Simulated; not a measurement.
# The AlP/InP superlattice along [001]: levels across the interface, part 3 of 4

How do the two sides of the AlP/InP superlattice along [001] line up? Spin–orbit coupling is left out of the bands throughout.

DFT, LDA, plane-wave PAW, scalar-relativistic; PAW set soft_1.

So far: The starting structure; Relaxation; Layer-resolved bands, DOS and potential.

### 3. Layer-resolved bands, DOS and potential (continued)

Shapes are the site's partial DOS without matrix elements, which overweights lines from ligand s bands. Table of intensity by emission energy less the core level's binding energy, zero at the valence-band maximum; read off at these points; 7 of 10 lines; values in % of the unpolarised maximum:

| emission energy less the core level's binding energy (eV) | Al K-beta | Al K-beta, E along x | Al K-beta, E along y | Al K-beta, E along z | Al L2,3 | P K-beta | P K-beta, E along x |
| --- | --- | --- | --- | --- | --- | --- | --- |
| -16.00 | 0.451 | 0.470 | 0.470 | 0.415 | 0.00242 | 0.319 | 0.316 |
| -15.50 | 0.551 | 0.575 | 0.575 | 0.504 | 0.00347 | 0.445 | 0.437 |
| -15.00 | 0.779 | 0.816 | 0.816 | 0.705 | 0.0346 | 0.881 | 0.850 |
| -14.50 | 1.31 | 1.38 | 1.38 | 1.16 | 0.244 | 2.14 | 2.06 |
| -14.00 | 1.57 | 1.65 | 1.65 | 1.40 | 0.260 | 2.73 | 2.69 |
| -13.50 | 1.44 | 1.51 | 1.51 | 1.30 | 0.0458 | 1.49 | 1.49 |
| -13.00 | 1.76 | 1.84 | 1.84 | 1.60 | 0.0186 | 0.766 | 0.766 |
| -12.50 | 2.87 | 3.00 | 3.00 | 2.60 | 0.458 | 0.667 | 0.666 |
| -12.00 | 6.55 | 6.85 | 6.85 | 5.95 | 5.98 | 0.835 | 0.834 |
| -11.50 | 16.6 | 17.3 | 17.3 | 15.1 | 19.6 | 1.32 | 1.32 |
| -11.00 | 33.9 | 35.6 | 35.6 | 30.6 | 28.5 | 2.05 | 2.05 |
| -10.50 | 57.1 | 60.4 | 60.4 | 50.6 | 33.0 | 2.74 | 2.73 |
| -10.00 | 73.6 | 77.9 | 77.9 | 64.9 | 29.1 | 2.96 | 2.94 |
| -9.50 | 56.1 | 58.5 | 58.5 | 51.3 | 12.4 | 2.47 | 2.45 |
| -9.00 | 22.7 | 23.1 | 23.1 | 21.9 | 2.03 | 1.86 | 1.86 |
| -8.50 | 7.55 | 7.69 | 7.69 | 7.26 | 0.124 | 1.75 | 1.75 |
| -8.00 | 4.00 | 4.11 | 4.11 | 3.77 | 0.0221 | 2.11 | 2.12 |
| -7.50 | 3.24 | 3.33 | 3.33 | 3.05 | 0.0254 | 2.95 | 2.96 |
| -7.00 | 3.63 | 3.73 | 3.73 | 3.42 | 0.0960 | 4.98 | 4.96 |
| -6.50 | 6.57 | 6.82 | 6.82 | 6.08 | 3.19 | 11.9 | 11.7 |
| -6.00 | 16.5 | 17.0 | 17.0 | 15.5 | 35.5 | 30.9 | 31.0 |
| -5.50 | 27.6 | 27.6 | 27.6 | 27.7 | 95.5 | 48.1 | 49.3 |
| -5.00 | 27.0 | 26.5 | 26.5 | 27.9 | 74.7 | 43.0 | 43.6 |
| -4.50 | 25.3 | 25.2 | 25.2 | 25.3 | 31.5 | 33.8 | 34.0 |
| -4.00 | 40.9 | 41.1 | 41.1 | 40.6 | 17.1 | 37.8 | 38.2 |
| -3.50 | 70.0 | 71.0 | 71.0 | 67.9 | 16.2 | 55.4 | 56.1 |
| -3.00 | 88.6 | 91.9 | 91.9 | 82.2 | 17.2 | 74.3 | 75.3 |
| -2.50 | 99.0 | 103 | 103 | 91.2 | 14.7 | 90.6 | 91.2 |
| -2.38 | 99.9 | 104 | 104 | 92.6 | 13.9 | 93.9 | 94.2 |
| -2.28 | 99.9 | 103 | 103 | 93.1 | 13.1 | 96.1 | 96.3 |
| -2.00 | 95.7 | 98.3 | 98.3 | 90.6 | 10.7 | 99.7 | 99.3 |
| -1.50 | 74.3 | 75.0 | 75.0 | 72.8 | 6.26 | 95.0 | 93.2 |
| -1.00 | 44.5 | 43.6 | 43.6 | 46.4 | 2.95 | 75.5 | 73.4 |
| -0.50 | 20.3 | 19.6 | 19.6 | 21.6 | 0.950 | 46.4 | 45.7 |
| 0.00 | 8.04 | 7.92 | 7.92 | 8.30 | 0.167 | 21.7 | 22.0 |
| 0.50 | 3.81 | 3.81 | 3.81 | 3.81 | 0.0140 | 9.12 | 9.34 |
| 1.00 | 2.36 | 2.37 | 2.37 | 2.33 | 0.00467 | 4.69 | 4.73 |

Sums over each group's atoms; left-over states aren't shared out by site. Site centres, by row:

| group | element | shell | occupied states | centre of occupied part (eV) | centre up to the window's top (eV) |
| --- | --- | --- | --- | --- | --- |
| AlP middle | P | 3s | 1.347 | -9.429 | -7.214 |
| AlP middle | P | 3p | 3.993 | -2.956 | -2.367 |
| AlP middle | Al | 3s | 0.8568 | -6.349 | -2.933 |
| AlP middle | Al | 3p | 1.747 | -5.019 | -2.214 |
| InP middle | P | 3s | 1.386 | -9.287 | -6.885 |
| InP middle | P | 3p | 3.841 | -2.912 | -2.112 |
| InP middle | In | 5s | 1.04 | -6.359 | -3.183 |
| InP middle | In | 5p | 1.708 | -4.723 | -2.255 |
| InP middle | In | 4d | 9.974 | -13.98 | -13.96 |
| other atoms | Al | 3s | 2.563 | -6.381 | -3.037 |
| other atoms | Al | 3p | 5.237 | -5.046 | -2.232 |
| other atoms | P | 3s | 8.194 | -9.364 | -7.073 |
| other atoms | P | 3p | 23.51 | -2.938 | -2.227 |
| other atoms | In | 5s | 3.124 | -6.349 | -3.111 |
| other atoms | In | 5p | 5.128 | -4.709 | -2.224 |
| other atoms | In | 4d | 29.92 | -13.98 | -13.97 |

Window up to 3.9 eV. Shell moments, by row:

| element | shell | occupied states an atom | centre of occupied part (eV) | rms width of occupied part (eV) | centre up to the window's top (eV) | rms width up to the window's top (eV) |
| --- | --- | --- | --- | --- | --- | --- |
| Al | 3s | 0.8549 | -6.373 | 2.896 | -3.011 | 5.049 |
| Al | 3p | 1.746 | -5.039 | 3.565 | -2.228 | 4.756 |
| P | 3s | 1.366 | -9.363 | 2.436 | -7.066 | 5.229 |
| P | 3p | 3.918 | -2.937 | 2.057 | -2.23 | 2.731 |
| In | 5s | 1.041 | -6.352 | 2.732 | -3.129 | 4.906 |
| In | 5p | 1.709 | -4.712 | 3.649 | -2.232 | 4.673 |
| In | 4d | 9.974 | -13.98 | 1.062 | -13.97 | 1.177 |

Table of broadened DOS, unweighted empty DOS by E, zero at the valence-band maximum; read off at these points:

| E (eV) | broadened DOS, unweighted empty DOS (states/eV/cell) |
| --- | --- |
| -0.93 | 0 |
| -0.83 | 0 |
| -0.73 | 0 |
| -0.63 | 0 |
| -0.43 | 0 |
| -0.33 | 0 |
| -0.23 | 0 |
| -0.13 | 0 |
| -0.03 | 0 |
| 0.07 | 0 |
| 0.27 | 2.7e-4 |
| 0.37 | 0.00105 |
| 0.47 | 0.00341 |
| 0.57 | 0.00942 |
| 0.67 | 0.0226 |
| 0.77 | 0.0476 |
| 0.97 | 0.157 |
| 1.07 | 0.255 |
| 1.17 | 0.401 |
| 1.27 | 0.613 |
| 1.37 | 0.914 |
| 1.47 | 1.32 |
| 1.67 | 2.48 |
| 1.77 | 3.27 |
| 1.87 | 4.20 |
| 1.97 | 5.23 |
| 2.07 | 6.33 |
| 2.17 | 7.43 |
| 2.37 | 9.52 |
| 2.47 | 10.4 |
| 2.57 | 11.0 |
| 2.67 | 11.2 |
| 2.77 | 11.3 |
| 2.87 | 11.2 |
| 3.07 | 11.2 |
| 3.17 | 11.1 |
| 3.27 | 10.7 |
| 3.37 | 10.1 |

Recipe: projected DOS times atomic cross section and asymmetry factor (unpolarised light, 54.7° from the beam), occupied states only, Fermi edge at 20 K, a Lorentzian width of 0.05 eV growing by 0 eV per eV of binding energy, and a resolution of 0.2 eV. Curves are cut 10 eV under the photon energy, above any shell that the free atom's threshold puts out of reach, or at the lower edge of the window: 11.2 eV at 21.2 eV, 16.2 eV at 60 eV, 16.2 eV at 150 eV, 16.2 eV at 1486.7 eV and 16.2 eV at 9251.7 eV. Matrix elements of the solid and inelastic losses aren't modelled, nor non-dipole terms, which matter above 3 keV.

How the area divides among the shells (%):

| shell | 21.2 eV | 60 eV | 150 eV | 1486.7 eV | 9251.7 eV |
| --- | --- | --- | --- | --- | --- |
| Al 3s | 3.0 | 0.3 | 2.4 | 0.8 | 1.9 |
| Al 3p | 2.9 | 0.5 | 3.2 | 0.2 | 0.1 |
| P 3s | 4.5 | 1.5 | 14.7 | 5.7 | 15.6 |
| P 3p | 74.6 | 4.2 | 40.7 | 3.5 | 1.8 |
| In 5s | 0.2 | 0.1 | 1.7 | 1.5 | 11.7 |
| In 5p | 14.8 | 0.1 | 0.9 | 1.1 | 4.6 |
| In 4d | 0.0 | 93.3 | 36.5 | 87.1 | 64.3 |

Regions along c: AlP middle from 2.5 to 6.5 Å, InP middle from 13.5 to 17.7 Å.

States with weight above 0.08 nearest the zero at M of the zone, within the window kept, -6.0 to 4.2 eV (levels that the program groups as degenerate share a row):

| E (eV) | weight, total | weight, AlP middle | weight, InP middle |
| --- | --- | --- | --- |
| -2.40 | 1.00 | 0.18 | 0.12 |
| -2.40 | 2.00 | 0.51 | 0.21 |
| -2.40 | 1.00 | 0.28 | 0.15 |
| 1.35 | 1.00 | 0.19 | 0.09 |
| 1.35 | 1.00 | 0.27 | 0.18 |
| 2.05 | 2.00 | 0.27 | 0.42 |
| 2.43 | 1.00 | 0.07 | 0.08 |
| 2.44 | 1.00 | 0.30 | 0.41 |
| 2.44 | 1.00 | 0.13 | 0.08 |
| 2.45 | 1.00 | 0.15 | 0.25 |

States with weight above 0.08 nearest the zero at Γ of the zone, within the window kept, -6.0 to 4.2 eV (levels that the program groups as degenerate share a row):

| E (eV) | weight, total | weight, AlP middle | weight, InP middle |
| --- | --- | --- | --- |
| -1.60 | 1.00 | 0.10 | 0.14 |
| -1.51 | 2.00 | 0.34 | 0.26 |
| -1.50 | 1.00 | 0.32 | 0.18 |
| -0.84 | 2.00 | 0.66 | 0.24 |
| -0.60 | 2.00 | 0.13 | 0.35 |
| -0.21 | 1.00 | 0.15 | 0.21 |
| 0.00 | 2.00 | 0.09 | 0.66 |
| 0.97 | 1.00 | 0.41 | 0.02 |
| 1.39 | 1.00 | 0.48 | 0.01 |
| 1.40 | 1.00 | 0.12 | 0.27 |

The largest force component on a free atom is 0.001 eV/Å, so the atoms are at rest for these settings too.

### 4. An end member: AlP

System of this step: AlP. Symmetry: I-4m2, No. 119, tetragonal system. The conventional cell has a = 3.999 Å, b = 3.999 Å, c = 5.226 Å, α = 90.00°, β = 90.00°, γ = 90.00°. Nearest to Al lie 4 P at 2.39 Å. P has 4 Al at 2.39 Å nearest. Farther neighbours are not listed.

The pure end member fixes one end of the scale.

Input file input.yaml:

```yaml
crystal:
  lattice:
    - [3.9993959544, 0.0, 0.0]
    - [0.0, 3.9993959544, 0.0]
    - [0.0, 0.0, 5.2255]
  atoms:
    - { symbol: Al, position: [0.0, 0.0, 0.0] }
    - { symbol: P, position: [0.5, 0.0, 0.25] }
    - { symbol: Al, position: [0.5, 0.5, 0.5] }
    - { symbol: P, position: [0.0, 0.5, 0.75] }
kpoints:
  mp_grid: { grid: [8, 8, 6] }
scf:
  occupations: { method: fermi_dirac, width: 0.02 }
  n_extra_bands: 8
hamiltonian:
  xc: lda
  pseudopotentials: { kind: paw, paw: { folder: soft_1 }, xc_functional: pbe }
output:
  forces: true
  stress: true
  write_potential: true
  volumetric_format: []
  dos:
    projected: true
    de: 0.05
    e_range: [-30, 12]
    nscf_kmesh: { grid: [12, 12, 10] }
```

Run with:

```
> dft run input.yaml --threads 4 --pin off --max-ram 11264MiB --backend cpu --events-out ev --progress --plain --runs-dir out
```

Numbers of over 12 decimals in the logs are rounded to 6 here.

What it wrote:

```text
[...]
Crystal: 4 atoms, lattice volume = 83.583 Å³
Basis set: ecut = 420 eV, 1609 PW (Γ)
Bands: 16, of which v1, the nominal top of the filled ones, is band 8 counted from 1 (7 counted from 0)
Symmetry: 16 space group operations
[...]
k-points: 60 of 384 (time reversal used)
[...]
SCF iter   1: F=—  HF=-2480.697131 eV  |F-HF|=—  |Δ(HF+E_count)|=         —  Δρ=4.30e-2  dr2=2.07e0  ethr=3.10e-3  ⟨swp⟩=7.3  Hψ=7215  notcnv=0
[...]
SCF iter   7: F=-2479.981396 eV  HF=-2479.981396 eV  |F-HF|=5.55e-9  |Δ(HF+E_count)|=   4.18e-8  Δρ=3.02e-6  dr2=8.57e-9  ethr=6.25e-10  ⟨swp⟩=8.0  Hψ=4382  notcnv=0
SCF 1 converged in 7 iterations: F = -2479.981396 eV  dr2 = 8.57e-9
[...]
SCF converged after 7 iterations
Free energy (F): -2479.981396 eV
[...]
Internal energy: -2479.981396 eV  (E = F + TS)
E sigma→0 (E₀):  -2479.981396 eV
Fermi energy:    5.349831 eV
[...]
--- Stress (GPa, compression-positive) ---
       -5.063777       0.000000      -0.000000
        0.000000      -5.063777      -0.000000
       -0.000000       0.000000      -0.687411
  P = ⅓ Tr σ = -3.6050 GPa (-36.050 kbar)
--- Band table (eV; the first three rows and the last of 60) ---
  k-point 0: bands = [... 4 lower, 2.2079, 4.5063, 4.5063, 4.8304, 5.8693, 6.4706, 7.4447, 9.0049, ... 4 higher]
  k-point 1: bands = [... 4 lower, 2.3125, 4.1801, 4.2537, 4.2537, 6.0255, 6.7357, 8.1191, 8.6481, ... 4 higher]
  k-point 2: bands = [... 4 lower, 2.6189, 3.0428, 3.6933, 3.6933, 6.4460, 7.5223, 7.8571, 9.0414, ... 4 higher]
  k-point 59: bands = [... 4 lower, 1.4800, 1.4800, 1.8345, 1.8345, 9.3495, 9.3495, 10.8319, 10.8319, ... 4 higher]
```

Elapsed: 4.3 s, on 4 threads of AMD EPYC 7R13 (Zen 3), shared host; peak memory 0.5 GiB; 16 s of CPU time.

This step gave:

| Quantity | Value |
| --- | --- |
| free energy | -2479.9814 eV |
| Fermi energy | 5.350 eV |
| symmetry operations | 16 |
| pressure | -3.605 GPa |
| gap on the k-mesh | 1.039 eV |
| share of occupied states in no projected shell | 0.007 of the occupied states in the window |

The DOS has structure finer than the step of the table below, so its rows give means over 0.5 eV, whole bins alone (the curve runs from -13.1 to 5.44 eV). Peaks (eV: height): total -9.46: 3.78, -5.26: 4.39, -2.06: 3.80, 4.24: 4.81; P 3p -5.26: 2.43, -2.06: 2.58, 3.44: 0.662, 4.24: 0.758; Al 3p -9.46: 1.12, 3.04: 1.33, 4.24: 2.12, 5.34: 1.56; P 3s -9.46: 2.48, 3.04: 0.453; Al 3s -9.96: 0.351, -5.26: 1.42, 3.04: 0.783, 4.24: 0.466.

Table of DOS by E, zero at the valence-band maximum; means over each step; values in states/eV/cell:

| E (eV) | total | P 3p | Al 3p | P 3s | Al 3s |
| --- | --- | --- | --- | --- | --- |
| -12.0 | 0 | 0 | 0 | 0 | 0 |
| -11.5 | 0.213 | 0.00329 | 0.0227 | 0.109 | 0.0776 |
| -11.0 | 0.765 | 0.0221 | 0.156 | 0.383 | 0.201 |
| -10.5 | 1.29 | 0.0419 | 0.327 | 0.681 | 0.237 |
| -10.0 | 2.52 | 0.0611 | 0.667 | 1.48 | 0.303 |
| -9.5 | 3.02 | 0.0350 | 0.874 | 1.96 | 0.143 |
| -9.0 | 0.188 | 7.2e-4 | 0.0516 | 0.133 | 0.00215 |
| -8.5 | 0 | 0 | 0 | 0 | 0 |
| -8.0 | 0 | 0 | 0 | 0 | 0 |
| -7.5 | 0 | 0 | 0 | 0 | 0 |
| -7.0 | 0 | 0 | 0 | 0 | 0 |
| -6.5 | 0 | 0 | 0 | 0 | 0 |
| -6.0 | 4.7e-4 | 2.6e-4 | 8.1e-5 | 3.5e-6 | 1.2e-4 |
| -5.5 | 1.47 | 0.823 | 0.169 | 0.0261 | 0.445 |
| -5.0 | 3.38 | 1.87 | 0.319 | 0.129 | 1.05 |
| -4.5 | 1.17 | 0.653 | 0.128 | 0.112 | 0.271 |
| -4.0 | 0.710 | 0.406 | 0.0802 | 0.0849 | 0.134 |
| -3.5 | 1.62 | 0.991 | 0.436 | 0.0707 | 0.109 |
| -3.0 | 2.29 | 1.44 | 0.625 | 0.0709 | 0.142 |
| -2.5 | 2.80 | 1.81 | 0.779 | 0.0593 | 0.129 |
| -2.0 | 3.45 | 2.36 | 0.910 | 0.0473 | 0.101 |
| -1.5 | 3.25 | 2.37 | 0.760 | 0.0292 | 0.0596 |
| -1.0 | 2.65 | 2.06 | 0.507 | 0.0176 | 0.0318 |
| -0.5 | 1.14 | 0.954 | 0.158 | 0.00564 | 0.00791 |
| 0.0 | 0.0667 | 0.0593 | 0.00537 | 3.5e-4 | 3.0e-4 |
| 0.5 | 0 | 0 | 0 | 0 | 0 |
| 1.0 | 0.0138 | 4.2e-4 | 0.00868 | 0.00269 | 5.9e-4 |
| 1.5 | 0.213 | 0.0143 | 0.119 | 0.0373 | 0.0170 |
| 2.0 | 0.695 | 0.0791 | 0.328 | 0.1000 | 0.0844 |
| 2.5 | 1.67 | 0.229 | 0.652 | 0.223 | 0.306 |
| 3.0 | 3.28 | 0.532 | 1.15 | 0.397 | 0.686 |
| 3.5 | 2.70 | 0.540 | 0.842 | 0.250 | 0.571 |
| 4.0 | 2.29 | 0.425 | 0.826 | 0.163 | 0.328 |
| 4.5 | 3.67 | 0.613 | 1.64 | 0.190 | 0.358 |
| 5.0 | 2.80 | 0.465 | 1.29 | 0.121 | 0.212 |

This run's widths, added to any smearing of the DOS itself: Gaussian 0.15 eV, Lorentzian 0.1 eV plus 0.08 an eV of depth. Table of intensity by binding energy, zero at the valence-band maximum; values in % of the maximum within 13 eV:

| binding energy (eV) | 21.2 eV | 40.8 eV | 1486.7 eV | 5414.7 eV | 8047.8 eV |
| --- | --- | --- | --- | --- | --- |
| -1 | 1.68 | 1.88 | 1.07 | 0.639 | 0.583 |
| 0 | 6.83 | 6.52 | 3.23 | 1.44 | 1.21 |
| 1 | 86.0 | 79.0 | 35.3 | 12.4 | 9.46 |
| 2 | 98.2 | 98.9 | 44.8 | 18.4 | 15.1 |
| 3 | 62.7 | 68.6 | 34.5 | 17.8 | 15.7 |
| 4 | 29.1 | 36.1 | 24.0 | 16.8 | 15.8 |
| 5 | 66.6 | 82.7 | 55.4 | 38.9 | 36.5 |
| 6 | 10.6 | 14.2 | 10.0 | 7.42 | 7.05 |
| 7 | 3.11 | 6.32 | 5.68 | 5.05 | 4.96 |
| 8 | 2.60 | 9.41 | 10.0 | 9.76 | 9.72 |
| 9 | 7.20 | 39.1 | 44.7 | 44.7 | 44.7 |
| 10 | 15.3 | 80.8 | 91.5 | 91.3 | 91.3 |
| 11 | 6.99 | 35.6 | 39.6 | 39.2 | 39.1 |
| 12 | - | 9.74 | 10.8 | 10.7 | 10.6 |
| 13 | - | 3.78 | 4.14 | 4.06 | 4.05 |

From the valence-band maximum. Planar mean, electrostatic potential against z:

| z (Å) | planar mean, electrostatic potential (eV) |
| --- | --- |
| 0.00 | -0.133 |
| 0.29 | -0.843 |
| 0.44 | -1.40 |
| 0.73 | -2.80 |
| 1.02 | -3.90 |
| 1.16 | -4.23 |
| 1.45 | -4.23 |
| 1.74 | -3.42 |
| 1.89 | -2.80 |
| 2.18 | -1.40 |
| 2.47 | -0.348 |
| 2.61 | -0.133 |
| 2.90 | -0.843 |
| 3.19 | -2.06 |
| 3.34 | -2.80 |
| 3.63 | -3.90 |
| 3.92 | -4.34 |
| 4.06 | -4.23 |
| 4.35 | -3.42 |
| 4.64 | -2.06 |
| 4.79 | -1.40 |
| 5.08 | -0.348 |

Recipe: projected DOS times atomic cross section and asymmetry factor (unpolarised light, 90° from the beam), occupied states only, Fermi edge at 300 K, a Lorentzian width of 0.1 eV growing by 0.08 eV per eV of binding energy, and a resolution of 0.15 eV. Curves are cut 10 eV under the photon energy, above any shell that the free atom's threshold puts out of reach, or at the lower edge of the window: 11.2 eV at 21.2 eV, 13.1 eV at 40.8 eV, 13.1 eV at 1486.7 eV, 13.1 eV at 5414.7 eV and 13.1 eV at 8047.8 eV. Matrix elements of the solid and inelastic losses aren't modelled, nor non-dipole terms, which matter above 3 keV.

Share of each shell in the spectrum's area (%), by photon energy:

| shell | 21.2 eV | 40.8 eV | 1486.7 eV | 5414.7 eV | 8047.8 eV |
| --- | --- | --- | --- | --- | --- |
| Al 3s | 7.2 | 13.0 | 15.7 | 18.6 | 18.9 |
| Al 3p | 4.2 | 14.7 | 3.0 | 0.9 | 0.6 |
| P 3s | 5.5 | 28.5 | 53.0 | 70.2 | 73.3 |
| P 3p | 83.1 | 43.8 | 28.3 | 10.3 | 7.2 |

Cross sections used, in Mb an electron:

| shell | 21.2 eV | 40.8 eV | 1486.7 eV | 5414.7 eV | 8047.8 eV |
| --- | --- | --- | --- | --- | --- |
| Al 3s | 0.15 | 0.15 | 3.5e-4 | 1.3e-5 | 4.3e-6 |
| Al 3p | 0.070 | 0.10 | 4.0e-5 | 4.4e-7 | 1.0e-7 |
| P 3s | 0.075 | 0.21 | 7.5e-4 | 3.1e-5 | 1.1e-5 |
| P 3p | 0.40 | 0.15 | 1.6e-4 | 2.0e-6 | 4.8e-7 |

[end of part 3 of 4]

[Logs are printed without paths, hosts, clocks, repeated set-up lines and the standing remarks that a program may print on its own settings, such as how far it seeks lower states.]

[Hosts, paths, dates, database ids (printed as entryN), source tags and the programs' standing remarks are cut or masked in the printed files.]

[Maps of the electrostatic potential energy from the program leave out the sawtooth potential of an applied field or a dipole correction, so their vacuum need not be flat; work functions include it.]
